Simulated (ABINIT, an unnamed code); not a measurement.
# Do two plane-wave codes agree on NaHF2 (R-3m)?, part 2 of 2

Aim: repeat a many-body step on NaHF2 (R-3m) in a second program.

ABINIT 10.8.3 and the unnamed code; PBEsol and many-body steps on it, plane waves. Known limits of the many-body steps: not at the basis limit.

So far. Step 3 (Screening, 4×4×4 mesh, 43 bands, screening to 114.3 eV): Local fields lower ε∞ by 4 %. Step 4 (ABINIT, norm-conserving, Godby-Needs plasmon pole): The gap on the mesh goes from 6.93 eV to 11.47 eV, a correction of +4.54 eV.

## (6) ABINIT, norm-conserving, contour deformation

This step: G0W0 on PBEsol, plane waves, norm-conserving pseudopotentials.

Input file run.abi:

```
acell 3*1.0 Angstrom
rprim 
  1.737000000015 1.002857417591 4.583333333300
  -1.737000000015 1.002857417591 4.583333333300
  -0.000000000000 -2.005714835182 4.583333333300
ntypat 3
znucl 11 1 9
natom 4
typat 1 2 3 3
xred 
  0.000000000000 0.000000000000 0.000000000000
  0.500000000000 0.500000000000 0.500000000000
  0.417600000000 0.417600000000 0.417600000000
  0.582400000000 0.582400000000 0.582400000000
pp_dirpath "pseudos"
pseudos "Na.upf, H.upf, F.upf"
ecut 38
ngkpt 4 4 4
nshiftk 1
shiftk 0 0 0
kptopt 1
chksymbreak 0
istwfk *1
occopt 1
irdwfk 1
optdriver 4
nband 43
gwcalctyp 2
ecutsigx 38
symsigma 1
nkptgw 2
kptgw 
  0.5000000000 0.5000000000 0.5000000000
  0.0000000000 0.0000000000 0.0000000000
bdgw 
  11 14
  10 14
ecuteps 4.2
irdscr 1
indata_prefix "in"
outdata_prefix "out"
tmpdata_prefix "tmp"
```

Run with:

```console
> OMP_NUM_THREADS=1 mpirun -n 4 abinit run.abi > log
```

Numbers of over 12 decimals in the logs are rounded to 6 here.

The program printed:

```text
.Version 10.8.3 of ABINIT. v10.8.2 released Aug 2026.

 Symmetries : space group R-3 m (#166); Bravais hR (rhombohedral)
[... echo of the input left out ...]
== DATASET  1 ==================================================================
-   mpi_nproc: 4, omp_nthreads: 1 (-1 if OMP is not activated)

--- !DatasetInfo
iteration_state: {dtset: 1, }
dimensions: {natom: 4, nkpt: 13, mband: 43, nsppol: 1, nspinor: 1, nspden: 1, mpw: 3640, }
cutoff_energies: {ecut:  38.0, pawecutdg:  -1.0, }
electrons: {nelect:   2.40000000E+01, charge:   0.00000000E+00, occopt:   1.00000000E+00, tsmear:   1.00000000E-02, }

 SIGMA: Calculation of the GW corrections

 Based on a program developped by R.W. Godby, V. Olevano, G. Onida, and L. Reining.
 Incorporated in ABINIT by V. Olevano, G.-M. Rignanese, and M. Torrent.
.Using double precision arithmetic ; gwpc =  8

[... cell and pseudopotentials left out ...]
--------------------------------------------------------------------------------

 ==== K-mesh for the wavefunctions ====
 Number of points in the irreducible wedge :    13
[... list of points left out ...]
 Together with 12 symmetry operations and time-reversal symmetry
 yields    64 points in the full Brillouin Zone.

 ==== Q-mesh for screening function ====
 Number of points in the irreducible wedge :    13
[... list of points left out ...]
 Together with 12 symmetry operations and time-reversal symmetry
 yields    64 points in the full Brillouin Zone.

 vcoul_init : cutoff-mode = AUXILIARY_FUNCTION
 q-points for optical limit:   1
     1)      0.000010    0.000020    0.000030
 setmesh: FFT mesh size selected  =    54x   54x   54
          total number of points  =       157464

 Number of electrons calculated from density =   24.0000; Expected =   24.0000
[...]
number of omega for Sigma on real axis              0
 max omega for Sigma on real axis  [eV]           0.00
 zcut for avoiding poles [eV]                     0.10

 EPSILON^-1 parameters (SCR file):
 dimension of the eps^-1 matrix on file            115
 dimension of the eps^-1 matrix used               115
 number of plane-waves for wavefunctions          3607
 number of bands                                    43
 number of q-points in IBZ                          13
 number of frequencies                              24
 number of real frequencies                         16
 number of imag frequencies                          8

 matrix elements of self-energy operator (all in [eV])

 Perturbative Calculation

--- !SelfEnergy_ee
iteration_state: {dtset: 1, }
kpoint     : [   0.500,    0.500,    0.500, ]
spin       : 1
KS_gap     :    8.690
QP_gap     :   13.232
Delta_QP_KS:    4.542
data: !SigmaeeData |
     Band     E0 <VxcDFT>   SigX SigC(E0)      Z dSigC/dE  Sig(E)    E-E0       E
       11  -3.442 -22.457 -30.582   4.644   0.820  -0.219 -25.312  -2.855  -6.297
       11   0.000   0.000   0.000   0.000   0.000   0.000   0.000   0.000   0.000
       12  -3.442 -22.457 -30.582   4.644   0.820  -0.219 -25.312  -2.855  -6.297
[...]
--- !SelfEnergy_ee
iteration_state: {dtset: 1, }
kpoint     : [   0.000,    0.000,    0.000, ]
spin       : 1
KS_gap     :    7.132
QP_gap     :   11.444
Delta_QP_KS:    4.312
data: !SigmaeeData |
     Band     E0 <VxcDFT>   SigX SigC(E0)      Z dSigC/dE  Sig(E)    E-E0       E
[...]
14   9.789  -7.583  -3.079  -2.287   0.903  -0.107  -5.580   2.003  11.792
       14   0.000   0.000   0.000  -0.003   0.000   0.000  -0.003  -0.003  -0.003

== END DATASET(S) ==============================================================
================================================================================

 -outvars: echo values of variables after computation  --------
           etotal      0.0000000000E+00
            nband          43
             nkpt          13
          spgroup         166
 [... the other variables as echoed above ...]

 Calculation completed.
```

Numbers from this step:

```yaml
g0w0_gap_on_the_points_computed: 11.44 eV
starting_gap_on_the_mesh: 6.931 eV
k_of_the_valence_top: 0, 0, 0
k_of_the_conduction_bottom: 0, 0, 0
z_at_the_valence_top: 0.831
z_at_the_conduction_bottom: 0.91
least_direct_g0w0_gap_on_the_computed_points: 11.44 eV
```

Against G0W0 in ABINIT (4×4×4 mesh, 43 bands, screening to 114.3 eV, Godby-Needs plasmon pole), the gap moves by −0.026 eV.

## (7) the unnamed code, norm-conserving, Godby-Needs plasmon pole

This step: unnamed code; G0W0 on PBEsol, plane waves, norm-conserving pseudopotentials.

G0W0 replaces the xc potential by the self-energy, built once from these orbitals. Only a window of levels is corrected, while the sums run over the empty bands that the input names.

Input file input.yaml:

```yaml
crystal:
  lattice:
    - [1.737, 1.0028574176, 4.5833333333]
    - [-1.737, 1.0028574176, 4.5833333333]
    - [0.0, -2.0057148352, 4.5833333333]
  atoms:
    - { symbol: Na, position: [0.0, 0.0, 0.0] }
    - { symbol: H, position: [0.5, 0.5, 0.5] }
    - { symbol: F, position: [0.4176, 0.4176, 0.4176] }
    - { symbol: F, position: [0.5824, 0.5824, 0.5824] }
kpoints:
  mp_grid: { grid: [4, 4, 4] }
hamiltonian:
  xc: pbesol
  pseudopotentials: { kind: nc, accuracy: standard }
scf:
  occupations: { method: fixed }
gw:
  n_empty_bands: 31
  ecut_chi: 114.29
  qp_bands: [v2, c2]
  qp_kpoints: [[0.5, 0.5, 0.5], [0.0, 0.0, 0.0]]
  screening: { model: godby_needs }
  pair_densities: pseudo
  plasmon_pole_fit_frequency: 26.2831
basis:
  ecutwfc: 1034.03
```

Run with:

```console
> dft run input.yaml --threads 4 --pin off --max-ram 7372MiB --backend cpu --events-out ev --progress --plain --runs-dir out
```

The program printed:

```text
Warning: basis.ecutwfc = 1034.03 eV is below the records' recommended 1197.300995 eV, and the density's cutoff is lower with it unless basis.ecutrho_ratio is high enough to keep the records' density cutoff: compare with a run at a higher cutoff
Engine: dft, aarch64-unknown-linux-gnu
Pseudopotentials: kind: nc
Pseudopotential: Na, nc, valence charge 9, recommended cutoff 1197.300995 eV (normal), Na.nc.paw (PseudoDojo's, or run here from an input of PseudoDojo's; its table is named by hamiltonian.pseudopotentials.accuracy)
Pseudopotential: H, nc, valence charge 1, recommended cutoff 979.609905 eV (normal), H.nc.paw (PseudoDojo's, or run here from an input of PseudoDojo's; its table is named by hamiltonian.pseudopotentials.accuracy)
Pseudopotential: F, nc, valence charge 7, recommended cutoff 1142.878222 eV (normal), F.nc.paw (PseudoDojo's, or run here from an input of PseudoDojo's; its table is named by hamiltonian.pseudopotentials.accuracy)
Functional definition: PBEsol
  exchange = pbesol_x
  correlation = pbesol_c
Crystal: 4 atoms, lattice volume = 47.904 Å³
Basis set: ecut = 1034.03 eV, 3607 PW (Γ)
Bands: 16, of which v1, the nominal top of the filled ones, is band 12 counted from 1 (11 counted from 0)
Symmetry: 12 space group operations
Space group: R-3m (ITA 166), of the structure as read, at distance tolerance 3.6e-5 Å
k-points: 13 of 64
Non-local potential: Na, projectors of the file, l = 0: 2, l = 1: 2
Non-local potential: H, projectors of the file, l = 0: 2, l = 1: 1
Non-local potential: F, projectors of the file, l = 0: 2, l = 1: 2, l = 2: 1
Initial density: superposition of atomic densities (chi_scale 0.1, normalization cell, long waves kept (reshape's long-wave potential 0.07 eV rms))
Initial wavefunctions: pseudopotential atomic-orbital guess
Functional: x = pbesol(κ = 0.804, μ = 0.123457), c = pbesol(β = 0.046)
SCF iter   1: F=—  HF=-2602.536231 eV  |F-HF|=—  |Δ(HF+E_count)|=         —  Δρ=1.53e-1  dr2=8.09e0  ethr=3.10e-3  ⟨swp⟩=5.8  Hψ=1035  notcnv=0  defer=26
preconditioner: auto → none  [insulator: Δε(μ)=5.146 eV  Ē_g=17.233 eV  n_scr=14 (ndim 8)  ℏωp=21.5 eV  f_vac=0.075  ε∞_Penn≈2.6]
SCF iter   2: F=—  HF=-2598.630167 eV  |F-HF|=—  |Δ(HF+E_count)|=    3.91e0  Δρ=4.46e-2  dr2=6.54e-1  ethr=3.10e-3  ⟨swp⟩=3.1  Hψ=546  notcnv=0  defer=24
SCF iter   3: F=—  HF=-2598.406778 eV  |F-HF|=—  |Δ(HF+E_count)|=   2.23e-1  Δρ=1.90e-2  dr2=8.00e-2  ethr=2.72e-3  ⟨swp⟩=2.9  Hψ=379  notcnv=0  defer=26
SCF iter   4: F=—  HF=-2598.384493 eV  |F-HF|=—  |Δ(HF+E_count)|=   2.23e-2  Δρ=7.47e-3  dr2=1.02e-2  ethr=3.33e-4  ⟨swp⟩=2.8  Hψ=410  notcnv=0  defer=26
SCF iter   5: F=—  HF=-2598.383935 eV  |F-HF|=—  |Δ(HF+E_count)|=   5.57e-4  Δρ=6.71e-4  dr2=1.44e-4  ethr=4.24e-5  ⟨swp⟩=3.2  Hψ=374  notcnv=0  defer=26
SCF iter   6: F=—  HF=-2598.384018 eV  |F-HF|=—  |Δ(HF+E_count)|=   8.30e-5  Δρ=1.53e-4  dr2=6.78e-6  ethr=6.01e-7  ⟨swp⟩=2.0  Hψ=325  notcnv=0  defer=26
SCF iter   7: F=-2598.384027 eV  HF=-2598.384027 eV  |F-HF|=9.52e-9  |Δ(HF+E_count)|=   8.75e-6  Δρ=1.28e-5  dr2=3.37e-8  ethr=4.17e-10  ⟨swp⟩=6.4  Hψ=1140  notcnv=0
SCF 1 converged in 7 iterations: F = -2598.384027 eV  dr2 = 3.37e-8
NSCF: frozen V_eff on 13 k-points
G₀W₀ screening: q 1/13
[... further progress lines ...]
NSCF: frozen V_eff on 1 k-points
NSCF: frozen V_eff on 1 k-points
[...]
SCF converged after 7 iterations
Free energy (F): -2598.384027 eV
Harris-Foulkes:  -2598.384027 eV  (|F-HF|=9.52e-9)
Internal energy: -2598.384027 eV  (E = F + TS)
E sigma→0 (E₀):  -2598.384027 eV
Fermi energy:    -1.802036 eV
--- Per-component energies (eV) ---
  E_band       = -340.506120
  E_kinetic    = 1652.844264
  E_local      = -2831.258963  (includes V_loc(G=0)·N_el)
  E_nonlocal   = -549.774397
  E_hartree    = 988.416329
  E_xc         = -490.190062
  E_vxc        = -589.156384  (∫ρ·V_xc dr)
  E_ewald      = -1368.421199
  E_smearing   = -0.000000  (= −TS)
  E_closure    = 0.000000  (closes the sum)
  Σ components = -2598.384027   (vs F -2598.384027, Δ=0.00e0)
--- Band table (eV; the first three rows and the last of 13) ---
  k-point 0: bands = [... 8 lower, -2.3196, -2.0282, -2.0282, -2.0023, 5.1289, 11.4284, 12.5791, 15.9099]
  k-point 1: bands = [... 8 lower, -2.4008, -2.2562, -2.0747, -2.0097, 6.6229, 11.7101, 13.2853, 13.6862]
  k-point 2: bands = [... 8 lower, -2.4804, -2.3125, -2.1863, -2.1205, 9.2879, 10.0115, 13.3910, 13.6896]
  k-point 12: bands = [... 8 lower, -2.5260, -2.5260, -1.8020, -1.8020, 6.8879, 7.9679, 14.6570, 17.4143]
--- G₀W₀: ω_p = 26.2831 eV, 64 q-points, 31 empty bands' worth ---
  eigenvalues of the whole cell's RPA ε∞ on this k-mesh (on a slab, of 1 + 4πα/V) = 1.5857, 1.5857, 1.7828; static W/v taken at q = 0 is 0.615430
  GN-PPA: 191166/1131193 pairs with Re ω̃² < 0 across q-mesh
  bands read: the sum over 43 bands ends inside a degenerate multiplet in 1 slot, whose members it reads at an even weight; the widest, k=7: bands 43 to 44 (counted from 1) at 1/2 each
    ik  band        ε_KS         Σx   Σc(E_QP)       V_xc       Z   E_QP_lin       E_QP  E_QP is
     0    11     -2.0282   -30.3258     5.3324   -22.0306  0.8333    -5.0474    -4.9910  root
     0    12     -2.0023   -30.5008     4.7625   -23.1076  0.8405    -4.6680    -4.6330  root
     0    13      5.1289    -4.3417    -2.2229    -8.2575  0.9153     6.8296     6.8218  root
     0    14     11.4284    -3.0816    -2.4848    -7.5836  0.9151    13.4616    13.4455  root
    12    11     -1.8020   -30.7035     5.3425   -22.4569  0.8333    -4.7598    -4.7060  root
    12    12     -1.8020   -30.7035     5.3425   -22.4569  0.8333    -4.7598    -4.7060  root
    12    13      6.8879    -3.8348    -2.1971    -7.7223  0.9146     8.5864     8.5784  root
    12    14      7.9679    -5.8378    -2.3105   -10.3251  0.9056    10.1598    10.1447  root
```

Elapsed: 13 s, on 4 threads; peak memory 0.36 GiB.

In the SCF lines HF is the Harris–Foulkes energy and dr2 the Hartree energy of the density residual, in eV; the loop may stop once dr2 is under the threshold and the program's other checks hold. Hψ counts applications of the Hamiltonian.

This step gave:

```
G0W0 gap on the points computed : 11.45 eV
starting gap on the mesh        : 6.931 eV
Z at the valence top            : 0.8405
Z at the conduction bottom      : 0.9153
k of the valence top            : 0, 0, 0
k of the conduction bottom      : 0, 0, 0
gap by the linearised equation  : 11.50 eV
```

Against G0W0 in ABINIT (4×4×4 mesh, 43 bands, screening to 114.3 eV, Godby-Needs plasmon pole), the gap moves by −0.015 eV.

## (8) the unnamed code, PAW, contour deformation

This step: G0W0 on PBEsol, plane waves, PAW.

input.yaml, the sections that differ from step 7:

```yaml
hamiltonian:
  xc: pbesol
gw:
  n_empty_bands: 31
  ecut_chi: 114.29
  qp_bands: [v2, c2]
  qp_kpoints: [[0.5, 0.5, 0.5], [0.0, 0.0, 0.0]]
  screening: { model: contour_deformation }
# crystal, kpoints, scf: as in step 7
# basis: removed
```

The program printed:

```text
[...]
Crystal: 4 atoms, lattice volume = 47.904 Å³
Basis set: ecut = 420 eV, 957 PW (Γ)
Bands: 16, of which v1, the nominal top of the filled ones, is band 12 counted from 1 (11 counted from 0)
Symmetry: 12 space group operations
[...]
k-points: 13 of 64
[...]
SCF iter   1: F=—  HF=-3095.911097 eV  |F-HF|=—  |Δ(HF+E_count)|=         —  Δρ=9.39e-3  dr2=2.25e-2  ethr=1.77e-3  ⟨swp⟩=4.1  Hψ=980  notcnv=0  defer=18
[...]
SCF iter   6: F=-3095.904591 eV  HF=-3095.904591 eV  |F-HF|=7.06e-10  |Δ(HF+E_count)|=   2.06e-7  Δρ=2.36e-6  dr2=1.40e-9  ethr=2.29e-10  ⟨swp⟩=3.9  Hψ=907  notcnv=0
SCF 1 converged in 6 iterations: F = -3095.904591 eV  dr2 = 1.40e-9
[...]
NSCF: frozen V_eff on 13 k-points
G₀W₀ screening: q 1/13
[... further progress lines ...]
[...]
SCF converged after 6 iterations
Free energy (F): -3095.904591 eV
[...]
Internal energy: -3095.904591 eV  (E = F + TS)
E sigma→0 (E₀):  -3095.904591 eV
Fermi energy:    -1.760517 eV
[...]
--- Band table (eV; the first three rows and the last of 13) ---
  k-point 0: bands = [... 8 lower, -2.2796, -1.9891, -1.9891, -1.9169, 5.1522, 11.4446, 12.6016, 15.9491]
  k-point 1: bands = [... 8 lower, -2.3612, -2.2053, -2.0352, -1.9384, 6.6501, 11.7273, 13.2954, 13.7068]
  k-point 2: bands = [... 8 lower, -2.4417, -2.2735, -2.1047, -2.0808, 9.3117, 10.0425, 13.4046, 13.7169]
  k-point 12: bands = [... 8 lower, -2.4874, -2.4874, -1.7605, -1.7605, 6.9178, 7.9931, 14.7005, 17.4129]
--- G₀W₀: contour deformation, 5 samples at zero and on the imaginary axis and 2 off it, 64 q-points, 31 empty bands' worth ---
[...]
0    11     -1.9891   -31.5306     5.5102   -23.2563  0.8173    -4.8294    -4.7532  root
     0    12     -1.9169   -31.7368     4.8726   -24.4231  0.8270    -4.4079    -4.3580  root
     0    13      5.1522    -4.8801    -2.2348    -8.8909  0.9099     6.9414     6.9281  root
     0    14     11.4446    -3.4946    -2.5163    -7.9904  0.9032    13.4491    13.4241  root
    12    11     -1.7605   -31.9666     5.5164   -23.7350  0.8179    -4.5470    -4.4757  root
    12    12     -1.7605   -31.9666     5.5164   -23.7350  0.8179    -4.5470    -4.4757  root
    12    13      6.9178    -4.2703    -2.2053    -8.1787  0.9071     8.6345     8.6209  root
    12    14      7.9931    -6.5692    -2.3332   -11.1381  0.8983    10.2546    10.2287  root
```

The job ended after 5.4 s (4 threads; peak memory 0.28 GiB).

Numbers from this step:

| Quantity | Value |
| --- | --- |
| G0W0 gap on the points computed | 11.29 eV |
| starting gap on the mesh | 6.913 eV |
| Z at the valence top | 0.8270 |
| Z at the conduction bottom | 0.9099 |
| k of the valence top | 0, 0, 0 |
| k of the conduction bottom | 0, 0, 0 |
| gap by the linearised equation | 11.35 eV |

Against G0W0 in ABINIT (4×4×4 mesh, 43 bands, screening to 114.3 eV, contour deformation), the gap moves by −0.158 eV.

## (9) the unnamed code, norm-conserving, contour deformation

This step: G0W0 on PBEsol, plane waves, norm-conserving pseudopotentials.

Changes to input.yaml since step 8:

```diff
@@ -14,2 +14,3 @@
   xc: pbesol
+  pseudopotentials: { kind: nc, accuracy: standard }
 scf:
@@ -22 +23,4 @@
   screening: { model: contour_deformation }
+  pair_densities: pseudo
+basis:
+  ecutwfc: 1034.03
```

The program printed:

```text
[...]
Crystal: 4 atoms, lattice volume = 47.904 Å³
Basis set: ecut = 1034.03 eV, 3607 PW (Γ)
Bands: 16, of which v1, the nominal top of the filled ones, is band 12 counted from 1 (11 counted from 0)
Symmetry: 12 space group operations
[...]
k-points: 13 of 64
[...]
0    13      5.1289    -4.3417    -2.2243    -8.2575  0.9101     6.8323     6.8204  root
     0    14     11.4284    -3.0816    -2.5165    -7.5836  0.9038    13.4387    13.4137  root
    12    11     -1.8020   -30.7035     5.4019   -22.4569  0.8215    -4.7251    -4.6466  root
    12    12     -1.8020   -30.7035     5.4019   -22.4569  0.8215    -4.7251    -4.6466  root
    12    13      6.8879    -3.8348    -2.2049    -7.7223  0.9078     8.5837     8.5705  root
    12    14      7.9679    -5.8378    -2.3279   -10.3251  0.8991    10.1511    10.1273  root
[key lines of the parts left out:]
SCF converged after 7 iterations
Free energy (F): -2598.384027 eV
Fermi energy:    -1.802036 eV
```

It took 14 s on 4 threads; peak memory 0.36 GiB.

Numbers from this step:

```yaml
g0w0_gap_on_the_points_computed: 11.41 eV
starting_gap_on_the_mesh: 6.931 eV
k_of_the_valence_top: 0, 0, 0
k_of_the_conduction_bottom: 0, 0, 0
gap_by_the_linearised_equation: 11.48 eV
```

Against G0W0 in ABINIT (4×4×4 mesh, 43 bands, screening to 114.3 eV, contour deformation), the gap moves by −0.033 eV.

## (10) The runs together

Times are wall times on the hardware named with each run, good to a factor of about two.

```
                                              run   mesh  bands  screening cutoff (eV)  DFT gap (eV)  gap on the mesh (eV)  direct (eV)  ε∞ used   time
ABINIT, norm-conserving, Godby-Needs plasmon pole  4×4×4     43                  114.3         6.931                11.470       11.470     1.66      -
     ABINIT, norm-conserving, contour deformation  4×4×4     43                  114.3         6.931                11.444       11.444     1.66      -
unnamed code, norm-conserving, Godby-Needs plasmon pole  4×4×4     43                 114.29         6.931                11.455            -     1.65   13 s
                unnamed, PAW, contour deformation  4×4×4     43                 114.29         6.913                11.286            -     1.66  5.4 s
    unnamed, norm-conserving, contour deformation  4×4×4     43                 114.29         6.931                11.411            -     1.65   14 s
```

## (11) Summary of results

| Item | Value |
| --- | --- |
| ABINIT, norm-conserving, Godby-Needs plasmon pole | 11.470 eV |
| ABINIT, norm-conserving, contour deformation | 11.444 eV |
| unnamed code, norm-conserving, Godby-Needs plasmon pole | 11.455 eV |
| unnamed code, PAW, contour deformation | 11.286 eV |
| unnamed code, norm-conserving, contour deformation | 11.411 eV |
| known limits | not at the basis limit |

What this shows: unnamed code, norm-conserving, Godby-Needs plasmon pole lies −0.015 eV from ABINIT, norm-conserving, Godby-Needs plasmon pole; the starts differ by −0.0003 eV and the shifts by −0.015 eV. The unnamed code solves the quasiparticle equation for its root while ABINIT linearises it; linearised, the unnamed code gives 11.498 eV, +0.028 eV from ABINIT. The unnamed code, PAW, contour deformation lies −0.158 eV from ABINIT, norm-conserving, contour deformation; the starts differ by −0.019 eV and the shifts by −0.139 eV. The unnamed code solves the quasiparticle equation for its root while ABINIT linearises it; linearised, the unnamed code gives 11.349 eV, −0.095 eV from ABINIT. The unnamed code, norm-conserving, contour deformation lies −0.033 eV from ABINIT, norm-conserving, contour deformation; the starts differ by −0.0003 eV and the shifts by −0.032 eV. The unnamed code solves the quasiparticle equation for its root while ABINIT linearises it; linearised, the unnamed code gives 11.480 eV, +0.036 eV from ABINIT. Rows with PAW differ in potentials and in the treatment of core-valence exchange; only pairs with norm-conserving files and the same frequency model test the programs themselves. The unnamed code builds its density on the GW mesh itself and its time holds the whole chain; ABINIT read a density from a denser mesh. Bands and cutoff are finite, so the gap is not at the basis limit. The miss can reach some tenths of an eV and take either sign; the mesh is an error of its own. In the G0W0 runs levels were corrected at 2 k points alone, so a gap called «on the mesh» is the least over those, and an edge elsewhere would be missed.

[Paths, hosts, dates, memory and timing lines, banners, echoed tables and standing remarks are left out of the program output.]

[Logs are printed without paths, hosts, clocks, repeated set-up lines and the standing remarks that a program may print on its own settings, such as how far it seeks lower states.]

[Runs of the session that timed out or met a known fault of the program may be left out.]

[Hosts, paths, dates, database ids (printed as entryN), source tags and the programs' standing remarks are cut or masked in the printed files.]

[G0W0 gaps are taken among the corrected bands and points alone; a level outside them can change the order at an edge.]

[Where the unnamed code stands beside ABINIT at settings called matched, ABINIT's density can come from a denser mesh and the files from another edition; pairs whose starting gaps differed by over 0.03 eV were left out, so agreement reads better than it is.]
